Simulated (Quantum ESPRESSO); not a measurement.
Consider Li (Im-3m), space group Im-3m.

The structure is cubic, space group Im-3m (No. 229). Conventional cell: a = 3.363 Å, b = 3.363 Å, c = 3.363 Å, α = 90.00°, β = 90.00°, γ = 90.00°. Li has 8 Li at 2.91 Å nearest.

```
CELL_PARAMETERS angstrom
-1.68148 1.68148 1.68148
1.68148 -1.68148 1.68148
1.68148 1.68148 -1.68148
ATOMIC_POSITIONS crystal
Li 0.00000 0.00000 0.00000
```

Method: DFT LDA, scalar-relativistic, plane waves, PseudoDojo 0.4.1 norm-conserving pseudopotentials (Quantum ESPRESSO 7.5). Settings: cutoff 1006.8 eV, cold occupations, smearing width 0.2721 eV, n Wannier 4, projections Li: s;p, frozen window top 5 eV over the Fermi level, coarse k mesh 12×12×12, 6×6×6 q-mesh, 18×18×18 k-mesh, fine q mesh 16×16×16, fine mesh 32×32×32, delta width 0.1 eV, window 0.41 eV. The last refinement of the mesh moved the resistivity by 11 %, so it is not converged, and no rank of the meshes against a measured value means much. The q mesh of ph.x (6×6×6), the k mesh and smearing of the ground state (18×18×18) and EPW's coarse k mesh (12×12×12) were not varied. Only scattering by harmonic phonons counts; impurities, grain boundaries and thermal expansion are left out, and μ* is typed.

Give the a2F against phonon energy at this level of theory.

λ = 2∫α²F(ω)/ω dω weights soft modes most: the lower half of the spectrum holds 37 % of the area but 62 % of λ. The coupling constant from the curve is λ = 0.50; modes below 16.7 meV give half. The most distinct maxima of the a2F lie at 16.7, 22.3, 24.9, 34.7 and 39.6 meV, the highest at 39.6 meV.

The a2F has structure finer than the step of the table below, so its rows give means over 1 meV, whole bins alone (the curve runs from 0.094 to 46.8 meV). Peaks (meV: height): 12.5: 0.166, 16.7: 0.211, 22.3: 0.171, 24.9: 0.174, 32.1: 0.151, 34.7: 0.193, 39.6: 0.409.

Table of a2F by phonon energy; means over each step:

| phonon energy (meV) | a2F |
| --- | --- |
| 1 | 8.2e-4 |
| 2 | 0.00228 |
| 3 | 9.5e-4 |
| 4 | 0.00231 |
| 5 | 0.0103 |
| 6 | 0.0425 |
| 7 | 0.0959 |
| 8 | 0.109 |
| 9 | 0.135 |
| 10 | 0.127 |
| 11 | 0.111 |
| 12 | 0.139 |
| 13 | 0.146 |
| 14 | 0.135 |
| 15 | 0.117 |
| 16 | 0.148 |
| 17 | 0.190 |
| 18 | 0.111 |
| 19 | 0.112 |
| 20 | 0.101 |
| 21 | 0.0507 |
| 22 | 0.129 |
| 23 | 0.0853 |
| 24 | 0.111 |
| 25 | 0.147 |
| 26 | 0.103 |
| 27 | 0.0806 |
| 28 | 0.0949 |
| 29 | 0.116 |
| 30 | 0.109 |
| 31 | 0.0841 |
| 32 | 0.126 |
| 33 | 0.104 |
| 34 | 0.149 |
| 35 | 0.162 |
| 36 | 0.130 |
| 37 | 0.199 |
| 38 | 0.241 |
| 39 | 0.374 |
| 40 | 0.340 |
| 41 | 0.169 |
| 42 | 0.0342 |
| 43 | 7.8e-4 |
| 44 | 0 |

Wall times in the study that this comes from, which may hold more runs than are used here (LDA, Li, 1 atom, cutoff 1006.8 eV), all on 16 MPI ranks of Arm Neoverse V2, shared host:

| program | run | k-mesh | q-mesh | fine q-mesh | dense mesh | runs | wall time |
| --- | --- | --- | --- | --- | --- | --- | --- |
| Quantum ESPRESSO's pw.x | cell relaxation | 18×18×18 | – | – | – | 1 | 5.8 s |
| Quantum ESPRESSO's pw.x | SCF | 18×18×18 | – | – | – | 1 | 1.6 s |
| Quantum ESPRESSO's ph.x | phonons by linear response | 18×18×18 | 6×6×6 | – | – | 1 | 6.4 min |
| Quantum ESPRESSO's pw.x | bands at fixed density | – | – | – | – | 1 | 1.2 s |
| Quantum ESPRESSO's pw.x | states at fixed density | 12×12×12 | – | – | – | 1 | 13 s |
| Quantum ESPRESSO's epw.x | Wannier functions and couplings on the coarse meshes | 12×12×12 | 6×6×6 | – | – | 1 | 9.3 min |
| Quantum ESPRESSO's epw.x | Eliashberg function and coupling | 12×12×12 | 6×6×6 | 10×10×10 | 20×20×20 | 1 | 43 s |
| Quantum ESPRESSO's epw.x | resistivity from the Boltzmann equation | 12×12×12 | 6×6×6 | 12×12×12 | 24×24×24 | 1 | 43 s |
| Quantum ESPRESSO's epw.x | resistivity from the Boltzmann equation | 12×12×12 | 6×6×6 | 16×16×16 | 32×32×32 | 1 | 2.3 min |
| Quantum ESPRESSO's epw.x | Eliashberg function and coupling | 12×12×12 | 6×6×6 | 16×16×16 | 32×32×32 | 2 | 2.4 to 2.5 min each |
| Quantum ESPRESSO's epw.x | resistivity from the Boltzmann equation | 12×12×12 | 6×6×6 | 20×20×20 | 40×40×40 | 1 | 5.7 min |
| Quantum ESPRESSO's epw.x | Eliashberg function and coupling | 12×12×12 | 6×6×6 | 20×20×20 | 40×40×40 | 1 | 6.2 min |
| Quantum ESPRESSO's epw.x | resistivity from the Boltzmann equation | 12×12×12 | 6×6×6 | 24×24×24 | 48×48×48 | 1 | 12 min |

Each time is that of one step. Some steps read the files of earlier runs, which need not all be listed here.

[The logs of pw.x and epw.x are selected lines.]

[Logs are printed without paths, hosts, clocks, repeated set-up lines and the standing remarks that a program may print on its own settings, such as how far it seeks lower states.]

[Hosts, paths, dates, database ids (printed as entryN), source tags and the programs' standing remarks are cut or masked in the printed files.]
